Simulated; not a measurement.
## Mg_i (6-fold void) in MgS (F-43m), charge 0

Aim: the structure, spin and electronic states of Mg_i (6-fold void) in MgS (F-43m) with charge 0. The model is a cell of 54 host atoms with 1 Mg put in.

Calculated with an electronic-structure code; plane-wave PAW DFT, r2SCAN; relaxation and single points of a defect supercell.

## 1. The starting structure

The cell holds 55 atoms: 28 Mg and 27 S. Cell: a = 12.014 Å, b = 12.014 Å, c = 12.014 Å, α = 60.0°, β = 60.0°, γ = 60.0°. It derives from MgS (space group F-43m). Nearest the centre at fractional (0.708, 0.208, 0.208): Mg55 at 0.00 Å, S38 at 2.35 Å, Mg39 at 2.35 Å, Mg43 at 2.35 Å, S44 at 2.35 Å, S40 at 2.35 Å, Mg45 at 2.35 Å, S26 at 3.68 Å.

Structure file:

```xyz
55
Lattice="0.0000 8.4952 8.4952 8.4952 0.0000 8.4952 8.4952 8.4952 0.0000" Properties=species:S:1:pos:R:3 pbc="T T T"
Mg    0.0000    0.0000    0.0000
S     1.4159    1.4159    1.4159
Mg    2.8317    2.8317    0.0000
S     4.2476    4.2476    1.4159
Mg    5.6634    5.6634    0.0000
S     7.0793    7.0793    1.4159
Mg    2.8317    0.0000    2.8317
S     4.2476    1.4159    4.2476
Mg    5.6634    2.8317    2.8317
S     7.0793    4.2476    4.2476
Mg    8.4952    5.6634    2.8317
S     9.9110    7.0793    4.2476
Mg    5.6634    0.0000    5.6634
S     7.0793    1.4159    7.0793
Mg    8.4952    2.8317    5.6634
S     9.9110    4.2476    7.0793
Mg   11.3269    5.6634    5.6634
S    12.7427    7.0793    7.0793
Mg    0.0000    2.8317    2.8317
S     1.4159    4.2476    4.2476
Mg    2.8317    5.6634    2.8317
S     4.2476    7.0793    4.2476
Mg    5.6634    8.4952    2.8317
S     7.0793    9.9110    4.2476
Mg    2.8317    2.8317    5.6634
S     4.2476    4.2476    7.0793
Mg    5.6634    5.6634    5.6634
S     7.0793    7.0793    7.0793
Mg    8.4952    8.4952    5.6634
S     9.9110    9.9110    7.0793
Mg    5.6634    2.8317    8.4952
S     7.0793    4.2476    9.9110
Mg    8.4952    5.6634    8.4952
S     9.9110    7.0793    9.9110
Mg   11.3269    8.4952    8.4952
S    12.7427    9.9110    9.9110
Mg    0.0000    5.6634    5.6634
S     1.4159    7.0793    7.0793
Mg    2.8317    8.4952    5.6634
S     4.2476    9.9110    7.0793
Mg    5.6634   11.3269    5.6634
S     7.0793   12.7427    7.0793
Mg    2.8317    5.6634    8.4952
S     4.2476    7.0793    9.9110
Mg    5.6634    8.4952    8.4952
S     7.0793    9.9110    9.9110
Mg    8.4952   11.3269    8.4952
S     9.9110   12.7427    9.9110
Mg    5.6634    5.6634   11.3269
S     7.0793    7.0793   12.7427
Mg    8.4952    8.4952   11.3269
S     9.9110    9.9110   12.7427
Mg   11.3269   11.3269   11.3269
S    12.7427   12.7427   12.7427
Mg    3.5396    7.7872    7.7872
```

Known beforehand: the electronic dielectric constant, 4.14, and the static one, 6.73, computed on the host (DFPT, PBEsol, on the r2SCAN cell), and a cell off the functional's own equilibrium shifts the ionic part.

The cell's shortest repeat is 12.0 Å.

The run is spin-polarised, with the moment locked to 2 μB.

## 2. Relaxation, r2SCAN

Each atom starts 0.05 Å or so off its site in a random direction: a symmetric start keeps its symmetry, and would miss off-centre moves and Jahn–Teller distortions. Forces are taken at one point at (¼, ¼, ¼). The moment is locked at 2 μB to get this spin state; other moments, where tried, are runs of their own.

File q0_M2.relax/input.yaml:

```yaml
crystal:
  lattice:
    - [0.0, 2.83172021, 2.83172021]
    - [2.83172021, 0.0, 2.83172021]
    - [2.83172021, 2.83172021, 0.0]
  atoms:
    - { symbol: Mg, position: [0.0, 0.0, 0.0] }
    - { symbol: S, position: [0.25, 0.25, 0.25] }
  supercell: [3, 3, 3]
  defects:
    - { interstitial: { symbol: Mg, position: [0.708333, 0.208333, 0.208333] } }
basis:
  ecutwfc: 500
  xc_grid: 2
hamiltonian:
  xc: r2scan
  pseudopotentials: { kind: paw, paw: { folder: soft_1 } }
kpoints:
  mp_grid: { grid: [1, 1, 1], shift: [0.25, 0.25, 0.25] }
magnetization:
  spin_polarized: true
  initial_magnetization: 2
  spin_locking: { lock_magnetization: hard }
scf:
  occupations: { method: fixed }
  max_iter: 100
output:
  forces: true
  charged_corrections: { epsilon: 4.14, static_epsilon: 6.73 }
relax:
  f_tol: 0.02
  max_steps: 80
  random_displacement: { amplitude: 0.05, seed: 7566 }
checkpoint:
  write: "../q0_M2.relax.run"
  compress: false
  write_wavefunctions: true
  write_every: 100000
```

On the command line:

```bash
$ dft run input.yaml --threads 4 --pin off --max-ram 15073MiB --backend cpu --events-out ev --progress --plain --runs-dir out
```

Numbers of over 12 decimals in the logs are rounded to 6 here.

The program printed:

```text
[... repeated set-up lines and file paths are left out, and long positions are rounded to six places ...]
Warning: This run holds its total moment fixed (magnetization.spin_locking.lock_magnetization: hard) and mixes its density by anderson or broyden (scf.mixing.algorithm, typed or taken by auto). [...]
Engine: dft, aarch64-unknown-linux-gnu
Pseudopotentials: kind: paw
Pseudopotential: Mg, paw, valence charge 10, recommended cutoff 500 eV (meta_gga), soft_1/Mg.paw
Pseudopotential: S, paw, valence charge 6, recommended cutoff 500 eV (meta_gga), soft_1/S.paw
Functional definition: r2SCAN
  parameter k0 = 0.174
  parameter k1 = 0.065
  parameter a1 = 4.9479
  exchange = r2scan_x(k0 = k0, k1 = k1, a1 = a1)
  correlation = r2scan_c
Crystal: 55 atoms, lattice volume = 1226.153 Å³
Basis set: ecut = 500 eV, 30923 PW (Γ), exchange–correlation on 180×180×180 points (8 copies of the dense FFT grid, shifted against one another)
Bands: 277, of which v1, the nominal top of the filled ones, is band 221 counted from 1 (220 counted from 0)
Symmetry: 1 space group operations
k-points: 1
Non-local potential: Mg, projectors of the file, l = 0: 3, l = 1: 2, l = 2: 1
Non-local potential: S, projectors of the file, l = 0: 2, l = 1: 2, l = 2: 1
PAW form: soft (Blöchl's): semilocal exchange-correlation on the pseudo side does not see the compensation charge
PAW frozen core: Mg, regenerated for the run's functional (the file was generated under x = pbe(κ = 0.804, μ = 0.219515), c = pbe(β = 0.066725))
PAW frozen core: S, regenerated for the run's functional (the file was generated under x = pbe(κ = 0.804, μ = 0.219515), c = pbe(β = 0.066725))
PAW one-centre angular grid: Mg, 302 points (default); XC on 224 Gauss nodes
PAW one-centre angular grid: S, 302 points (default); XC on 160 Gauss nodes
Initial density: superposition of atomic densities (chi_scale 0.1, normalization cell, long waves kept (reshape's long-wave potential 0.17 eV rms))
Starting moments: Σ|m| = 2 μB on 55 of 55 sites
Initial wavefunctions: pseudopotential atomic-orbital guess
Functional: x = r2scan, c = r2scan; τ floored in thin density (d = 2e-4 eV/Å³)
SCF iter   1: F=—  HF=-78475.132522 eV  |F-HF|=—  |Δ(HF+E_count)|=         —  Δρ=2.23e-2 (↑1.86e-2 ↓2.23e-2)  dr2=1.97e1  dr2_τ=1.07e-1  dr2_m=1.35e-1  M=2.000 μB ∫|m|=2.004 μB  β_m=1.20  ethr=3.10e-3  ⟨swp⟩=6.0  Hψ=1828  notcnv=0  defer=106
preconditioner: auto → Resta (q_TF=auto, 2.302 Å⁻¹)  ε∞=3.7  [insulator: Δε(μ)=0.351 eV  Ē_g=8.309 eV  n_scr=258 (ndim 8)  ℏωp=13.6 eV  f_vac=0.000  ε∞_Penn≈3.7]
spin=Collinear: Resta preconditioning applied to the charge; magnetization (m = ρ↑ − ρ↓) channel mixes plain (no charge-response kernel on spin).
SCF iter   2: F=—  HF=-78475.482270 eV  |F-HF|=—  |Δ(HF+E_count)|=   3.50e-1  Δρ=1.46e-2 (↑1.46e-2 ↓1.40e-2)  dr2=1.03e1  dr2_τ=3.09e-2  dr2_m=5.10e-3  M=2.000 μB ∫|m|=2.094 μB  β_m=1.20  ethr=3.10e-3  ⟨swp⟩=3.0  Hψ=769  notcnv=0  defer=107  κ⁻¹=1.0e0(r=1)
SCF iter   3: F=—  HF=-78476.616480 eV  |F-HF|=—  |Δ(HF+E_count)|=    1.13e0  Δρ=4.41e-3 (↑4.34e-3 ↓4.41e-3)  dr2=8.89e-1  dr2_τ=3.65e-2  dr2_m=3.19e-2  M=2.000 μB ∫|m|=2.144 μB  β_m=1.20  ethr=2.33e-3  ⟨swp⟩=3.5  Hψ=1145  notcnv=0  defer=107  κ⁻¹=4.3e-2(r=2)
SCF iter   4: F=—  HF=-78477.171182 eV  |F-HF|=—  |Δ(HF+E_count)|=   5.55e-1  Δρ=2.90e-3 (↑2.62e-3 ↓2.90e-3)  dr2=3.70e-1  dr2_τ=1.78e-3  dr2_m=2.52e-3  M=2.000 μB ∫|m|=2.111 μB  β_m=1.20  ethr=2.01e-4  ⟨swp⟩=3.5  Hψ=806  notcnv=0  defer=107  κ⁻¹=1.3e-2(r=3)
SCF iter   5: F=—  HF=-78477.210899 eV  |F-HF|=—  |Δ(HF+E_count)|=   3.97e-2  Δρ=1.27e-3 (↑1.27e-3 ↓1.22e-3)  dr2=9.00e-2  dr2_τ=3.65e-4  dr2_m=9.72e-4  M=2.000 μB ∫|m|=2.092 μB  β_m=1.20  ethr=8.36e-5  ⟨swp⟩=4.0  Hψ=908  notcnv=0  defer=108  κ⁻¹=5.5e-3(r=4)
SCF iter   6: F=—  HF=-78477.237281 eV  |F-HF|=—  |Δ(HF+E_count)|=   2.64e-2  Δρ=4.98e-4 (↑4.65e-4 ↓4.98e-4)  dr2=1.20e-2  dr2_τ=7.04e-5  dr2_m=2.01e-4  M=2.000 μB ∫|m|=2.094 μB  β_m=1.20  ethr=2.04e-5  ⟨swp⟩=3.5  Hψ=881  notcnv=0  defer=108  κ⁻¹=8.3e-4(r=5)
SCF iter   7: F=—  HF=-78477.241766 eV  |F-HF|=—  |Δ(HF+E_count)|=   4.48e-3  Δρ=3.64e-4 (↑3.64e-4 ↓3.50e-4)  dr2=6.17e-3  dr2_τ=3.88e-5  dr2_m=1.91e-5  M=2.000 μB ∫|m|=2.098 μB  β_m=1.20  ethr=2.72e-6  ⟨swp⟩=3.5  Hψ=766  notcnv=0  defer=108  κ⁻¹=1.5e-4(r=6)
SCF iter   8: F=—  HF=-78477.245716 eV  |F-HF|=—  |Δ(HF+E_count)|=   3.95e-3  Δρ=1.56e-4 (↑1.51e-4 ↓1.56e-4)  dr2=1.21e-3  dr2_τ=9.95e-6  dr2_m=5.22e-6  M=2.000 μB ∫|m|=2.099 μB  β_m=1.20  ethr=1.40e-6  ⟨swp⟩=2.0  Hψ=768  notcnv=0  defer=108  κ⁻¹=5.2e-5(r=7)
SCF iter   9: F=—  HF=-78477.246575 eV  |F-HF|=—  |Δ(HF+E_count)|=   8.59e-4  Δρ=7.83e-5 (↑7.83e-5 ↓7.69e-5)  dr2=2.40e-4  dr2_τ=2.01e-6  dr2_m=2.12e-6  M=2.000 μB ∫|m|=2.099 μB  β_m=1.20  ethr=2.74e-7  ⟨swp⟩=2.0  Hψ=722  notcnv=0  defer=108  κ⁻¹=6.9e-6(r=8)
SCF iter  10: F=—  HF=-78477.246733 eV  |F-HF|=—  |Δ(HF+E_count)|=   1.58e-4  Δρ=3.38e-5 (↑3.38e-5 ↓3.31e-5)  dr2=6.84e-5  dr2_τ=3.53e-7  dr2_m=1.32e-6  M=2.000 μB ∫|m|=2.098 μB  β_m=1.20  ethr=5.44e-8  ⟨swp⟩=2.5  Hψ=900  notcnv=0  defer=108  κ⁻¹=3.4e-6(r=8)
SCF iter  11: F=—  HF=-78477.246750 eV  |F-HF|=—  |Δ(HF+E_count)|=   1.71e-5  Δρ=1.58e-5 (↑1.49e-5 ↓1.58e-5)  dr2=9.48e-6  dr2_τ=8.20e-8  dr2_m=1.94e-7  M=2.000 μB ∫|m|=2.098 μB  β_m=1.20  ethr=2.26e-9  ⟨swp⟩=3.0  Hψ=1793  notcnv=0  κ⁻¹=1.9e-5(r=8)
SCF iter  12: F=-78477.246760 eV  HF=-78477.246756 eV  |F-HF|=3.64e-6  |Δ(HF+E_count)|=   6.22e-6  Δρ=9.96e-6 (↑9.71e-6 ↓9.96e-6)  dr2=3.84e-6  dr2_τ=3.53e-8  dr2_m=4.04e-8  M=2.000 μB ∫|m|=2.098 μB  ethr=2.14e-9  ⟨swp⟩=4.0  Hψ=1534  notcnv=0
SCF 1 converged in 12 iterations: F = -78477.246760 eV  dr2 = 3.84e-6
  greatest PAW one-centre occupation: 1.000 electrons in one spin orbital (limit 2), on the Mg atom at site 54 (counted from 0), in its partial waves of l = 0
relax step   1: F+E_penalty+E_count = -78477.24675964 eV  Δ(F+E_penalty+E_count) = +0.000e0 eV  max|allowed force component| = 3.272e0 eV/Å  Δτ_max = 0.0000 Å  (12 SCF iters, dr2 threshold 1.00e-5 eV, accepted)
[... the SCF cycles and remarks between the steps are left out from here to the last step ...]
relax step   2: F+E_penalty+E_count = -78478.81391009 eV  Δ(F+E_penalty+E_count) = -1.567e0 eV  max|allowed force component| = 1.626e0 eV/Å  Δτ_max = 0.1714 Å  (7 SCF iters, dr2 threshold 1.00e-4 eV, accepted)
relax step   3: F+E_penalty+E_count = -78479.30097610 eV  Δ(F+E_penalty+E_count) = -4.871e-1 eV  max|allowed force component| = 4.676e-1 eV/Å  Δτ_max = 0.2000 Å  (7 SCF iters, dr2 threshold 1.00e-4 eV, accepted)
[...]
relax step  16: F+E_penalty+E_count = -78480.09596433 eV  Δ(F+E_penalty+E_count) = -3.824e-2 eV  max|allowed force component| = 1.010e-1 eV/Å  Δτ_max = 0.0646 Å  (13 SCF iters, accepted)
relax step  17: F+E_penalty+E_count = -78480.10315980 eV  Δ(F+E_penalty+E_count) = -7.195e-3 eV  max|allowed force component| = 4.905e-2 eV/Å  Δτ_max = 0.0788 Å  (8 SCF iters, dr2 threshold 4.50e-6 eV, accepted)
relax step  18: F+E_penalty+E_count = -78480.10496793 eV  Δ(F+E_penalty+E_count) = -1.808e-3 eV  max|allowed force component| = 1.728e-2 eV/Å  Δτ_max = 0.0130 Å  (7 SCF iters, dr2 threshold 5.68e-7 eV, accepted)
relax step  19: F+E_penalty+E_count = -78480.10496800 eV  Δ(F+E_penalty+E_count) = -7.369e-8 eV  max|allowed force component| = 1.723e-2 eV/Å  Δτ_max = 0.0000 Å  (3 SCF iters, accepted)
SCF iter   1: F=—  HF=-78480.103839 eV  |F-HF|=—  |Δ(HF+E_count)|=         —  Δρ=1.49e-4 (↑1.14e-4 ↓1.49e-4)  dr2=4.59e-4  dr2_τ=3.88e-4  dr2_m=9.19e-6  M=2.000 μB ∫|m|=2.172 μB  β_m=1.20  ethr=1.02e-6  ⟨swp⟩=5.5  Hψ=1281  notcnv=0  defer=108
SCF iter   2: F=—  HF=-78480.104786 eV  |F-HF|=—  |Δ(HF+E_count)|=   9.47e-4  Δρ=9.79e-5 (↑9.79e-5 ↓9.23e-5)  dr2=2.32e-4  dr2_τ=4.29e-6  dr2_m=3.49e-7  M=2.000 μB ∫|m|=2.173 μB  β_m=1.20  ethr=1.04e-7  ⟨swp⟩=2.0  Hψ=1019  notcnv=0  defer=107  κ⁻¹=1.0e0(r=1)
SCF iter   3: F=—  HF=-78480.104838 eV  |F-HF|=—  |Δ(HF+E_count)|=   5.22e-5  Δρ=5.11e-5 (↑4.54e-5 ↓5.11e-5)  dr2=5.90e-5  dr2_τ=1.12e-6  dr2_m=3.62e-7  M=2.000 μB ∫|m|=2.173 μB  β_m=1.20  ethr=5.25e-8  ⟨swp⟩=2.0  Hψ=821  notcnv=0  defer=102  κ⁻¹=1.3e-1(r=2)
SCF iter   4: F=—  HF=-78480.105450 eV  |F-HF|=—  |Δ(HF+E_count)|=   6.12e-4  Δρ=1.10e-5 (↑9.01e-6 ↓1.10e-5)  dr2=3.94e-6  dr2_τ=2.32e-8  dr2_m=1.24e-7  M=2.000 μB ∫|m|=2.173 μB  β_m=1.20  ethr=1.33e-8  ⟨swp⟩=2.5  Hψ=895  notcnv=0  defer=102  κ⁻¹=6.3e-3(r=3)
SCF iter   5: F=—  HF=-78480.105452 eV  |F-HF|=—  |Δ(HF+E_count)|=   2.23e-6  Δρ=6.83e-6 (↑6.83e-6 ↓5.85e-6)  dr2=1.79e-6  dr2_τ=7.00e-9  dr2_m=1.88e-8  M=2.000 μB ∫|m|=2.173 μB  β_m=1.20  ethr=8.92e-10  ⟨swp⟩=2.5  Hψ=758  notcnv=0  defer=102  κ⁻¹=1.6e-3(r=4)
SCF iter   6: F=—  HF=-78480.105453 eV  |F-HF|=—  |Δ(HF+E_count)|=   1.01e-6  Δρ=2.39e-6 (↑1.94e-6 ↓2.39e-6)  dr2=2.22e-7  dr2_τ=1.12e-9  dr2_m=6.10e-9  M=2.000 μB ∫|m|=2.173 μB  β_m=1.20  ethr=4.06e-10  ⟨swp⟩=2.0  Hψ=863  notcnv=0  defer=102  κ⁻¹=2.5e-4(r=5)
SCF iter   7: F=-78480.105454 eV  HF=-78480.105454 eV  |F-HF|=3.03e-8  |Δ(HF+E_count)|=   1.79e-7  Δρ=1.21e-6 (↑1.21e-6 ↓1.17e-6)  dr2=7.07e-8  dr2_τ=4.13e-10  dr2_m=2.42e-10  M=2.000 μB ∫|m|=2.173 μB  ethr=2.26e-11  ⟨swp⟩=4.5  Hψ=1719  notcnv=0
SCF 20 converged in 7 iterations: F = -78480.105454 eV  dr2 = 7.07e-8
relax step  20: F+E_penalty+E_count = -78480.10545355 eV  Δ(F+E_penalty+E_count) = -4.855e-4 eV  max|allowed force component| = 8.455e-3 eV/Å  Δτ_max = 0.0103 Å  (7 SCF iters, accepted)
NSCF: frozen V_eff on 1 k-points
the band table was solved once a step of the walk had ended and its energy, with any forces and stress, was formed, with the checks that follow a solve (2642 applications of the Hamiltonian). They found nothing against the state; [...]
iter 1 solved again at ethr=1.60e-11 eV; its pass at ethr=3.10e-3 eV (dr2=7.08e-8 eV) is discarded
SCF iter   1: F=—  HF=-78480.105454 eV  |F-HF|=—  |Δ(HF+E_count)|=         —  Δρ=1.21e-6 (↑1.21e-6 ↓1.17e-6)  dr2=7.07e-8  dr2_τ=4.13e-10  dr2_m=2.42e-10  M=2.000 μB ∫|m|=2.173 μB  β_m=1.20  ethr=1.60e-11  ⟨swp⟩=1.0  Hψ=1540  notcnv=0
SCF iter   2: F=-78480.105454 eV  HF=-78480.105454 eV  |F-HF|=2.07e-8  |Δ(HF+E_count)|=   1.63e-8  Δρ=8.94e-7 (↑8.86e-7 ↓8.94e-7)  dr2=4.20e-8  dr2_τ=2.24e-10  dr2_m=1.17e-11  M=2.000 μB ∫|m|=2.173 μB  ethr=1.60e-11  ⟨swp⟩=3.0  Hψ=1203  notcnv=0
SCF 21 converged in 2 iterations: F = -78480.105454 eV  dr2 = 4.20e-8
NSCF: frozen V_eff on 1 k-points
the band table was solved once a step of the walk had ended and its energy, with any forces and stress, was formed, with the checks that follow a solve (1824 applications of the Hamiltonian). They found nothing against the state; [...]
SCF converged after 2 iterations
Stability not checked: this state was not tested for a lower state beside it, because the mixer in use, unlike msr1, does not test its closes by its own steps (another_mixer; see scf.mixing.algorithm and scf.lower_state_search)
Magnetization: 2.0000 μB (222.0000 up, 220.0000 down)
Absolute magnetization: 2.1645 μB (∫|ρ↑−ρ↓|, with the PAW one-centre terms)
Spin contamination: 0.0075 ħ² per cell (⟨S²⟩ above its minimum at these occupations)
Per-site moments (μB) at R_I (Å): [(0.032778, 0.990510), (0.025279, 0.995300), (0.00538451, 0.981817), [... 52 left out ...]
Free energy (F): -78480.105454 eV
Harris-Foulkes:  -78480.105454 eV  (|F-HF|=2.07e-8)
Internal energy: -78480.105454 eV  (E = F + TS)
E sigma→0 (E₀):  -78480.105454 eV
Fermi energy:    6.604327 (↑ 6.604327, ↓ 3.017335) eV
--- Per-component energies (eV) ---
  E_band       = -10783.130780
  E_kinetic    = 4852.956796
  E_local      = -55353.962566  (includes V_loc(G=0)·N_el)
  E_nonlocal   = 6387.823640
  E_hartree    = 19267.492088
  E_xc         = -3000.693108
  E_vxc        = -3457.587108  (∫ρ·V_xc dr)
  E_paw        = -25197.632522  (= ΣΔE_a)
  E_vpaw       = -1927.807550  (= ΣTr[D̂ρ^β])
  E_aug_tail   = -0.000579  (compensation charges beyond the density's cutoff)
  E_vtau       = 180.462186  (kinetic-family band-sum trace: ∫τ·v_τ [+ j·A + Jᵃ·Aᵃ] dr)
  E_ewald      = -25432.391677
  E_core_change = -3.697527  (= ΣΔE_core)
  E_smearing   = -0.000000  (= −TS)
  E_closure    = 0.000000  (closes the sum)
  Σ components = -78480.105454   (vs F -78480.105454, Δ=0.00e0)
--- Forces (eV/Å), atoms counted from 1 ---
  atom   1  Mg    -0.00833163     0.00595946     0.00593464
  atom   2  S      0.00485482    -0.00140339    -0.00142696
  [... 19 atoms left out ...]
  atom  22  S      0.00194398     0.00130897    -0.00140741
  [... 3 atoms left out ...]
  atom  26  S      0.00195562    -0.00138089     0.00125306
  [... 11 atoms left out ...]
  atom  38  S      0.00661902    -0.00286293    -0.00290415
  atom  39  Mg    -0.00210670    -0.00273400     0.00081516
  atom  40  S      0.00063924    -0.00014484     0.00097393
  [... 2 atoms left out ...]
  atom  43  Mg    -0.00212416     0.00084716    -0.00275374
  atom  44  S      0.00064189     0.00102277    -0.00017897
  atom  45  Mg    -0.00103093    -0.00075953    -0.00076582
  [... 9 atoms left out ...]
  atom  55  Mg    -0.00638668     0.00029029     0.00025920
  max |Σ_I F_I| component: 1.18e-2 eV/Å
--- Band table (eV) ---
  k-point 0 ↑: bands = ["-73.9055", "-73.7926", "-73.7689", "-73.7688", [... 269 left out ...] "11.2099", "11.2579", "11.2918", "11.3962"]
  k-point 0 ↓: bands = ["-73.8897", "-73.7868", "-73.7645", "-73.7644", [... 269 left out ...] "11.2573", "11.2945", "11.3695", "11.4446"]
--- Relaxed structure (20 steps of the walk, 19 accepted, 0 SCFs on fresh bases) ---
  F+E_penalty+E_count = -78480.10545355 eV   max|allowed force component| = 8.455e-3 eV/Å
  atoms:
    - { symbol: Mg, position: [0.046878, -0.018880, -0.018977] }
    - { symbol: S, position: [0.065674, 0.096279, 0.096184] }
    [... 19 atoms left out ...]
    - { symbol: S, position: [0.402858, 0.081535, 0.426300] }
    [... 3 atoms left out ...]
    - { symbol: S, position: [0.402870, 0.426385, 0.081437] }
    [... 11 atoms left out ...]
    - { symbol: S, position: [0.767790, 0.074528, 0.074426] }
    - { symbol: Mg, position: [0.646181, 0.004995, 0.337239] }
    - { symbol: S, position: [0.755941, 0.077956, 0.417475] }
    [... 2 atoms left out ...]
    - { symbol: Mg, position: [0.646196, 0.337338, 0.004874] }
    - { symbol: S, position: [0.755942, 0.417567, 0.077854] }
    - { symbol: Mg, position: [0.646022, 0.339714, 0.339616] }
    [... 9 atoms left out ...]
    - { symbol: Mg, position: [0.820321, 0.169829, 0.169735] }
```

The job ended after 20 min (4 threads of Arm Neoverse V1, shared host; peak memory 5 GiB).

Step by step:

```csv
step,energy less that of the first step (eV),largest force component (eV/Å)
1,0.0000,3.2718
2,-1.5672,1.6262
3,-2.0542,0.4676
4,-2.2221,0.3032
5,-2.3563,0.2960
6,-2.5091,0.2301
7,-2.6233,0.1650
8,-2.6536,0.1666
9,-2.6850,0.1728
10,-2.7139,0.0729
11,-2.7227,0.0327
12,-2.7267,0.0694
13,-2.7445,0.1207
14,-2.8110,0.1521
15,-2.7528,0.4161
16,-2.8492,0.1010
17,-2.8564,0.0491
18,-2.8582,0.0173
19,-2.8582,0.0172
20,-2.8587,0.0085
```

Relaxation step 15 was tried and not accepted.

The atoms that moved most (Å, from the sites as typed, ahead of the random displacement, the mean shift of all atoms taken out):

```csv
atom,dx,dy,dz,length
Mg55,-0.658,0.626,0.626,1.103
Mg1,-0.324,0.240,0.240,0.469
Mg19,-0.197,-0.147,-0.147,0.287
S2,0.216,-0.038,-0.038,0.223
Mg3,0.065,0.204,-0.015,0.215
Mg7,0.065,-0.016,0.204,0.215
Mg39,0.073,-0.138,-0.130,0.203
Mg43,0.073,-0.130,-0.138,0.203
```

The largest force component ends at 0.0085 eV/Å, within the tolerance of 0.02 eV/Å. The energy fell by 2.86 eV, counted from the randomly displaced start.

Neighbours of Mg55 at the end:

```csv
atom,distance (Å)
S38,2.403
S2,2.413
S44,2.438
S40,2.438
Mg39,2.880
Mg43,2.880
Mg45,2.887
Mg3,3.119
Mg7,3.119
```

(Continued in part 2 of 2.)

[Logs are printed without paths, hosts, clocks, repeated set-up lines and the standing remarks that a program may print on its own settings, such as how far it seeks lower states.]

[Hosts, paths, dates, database ids (printed as entryN), source tags and the programs' standing remarks are cut or masked in the printed files.]

[A defect's name tells the site on which it was built; relaxed atoms can leave that site.]

[For some hosts the program warned that the k-mesh of the response run may be too coarse for force constants and the static dielectric constant; such warnings are not shown here.]
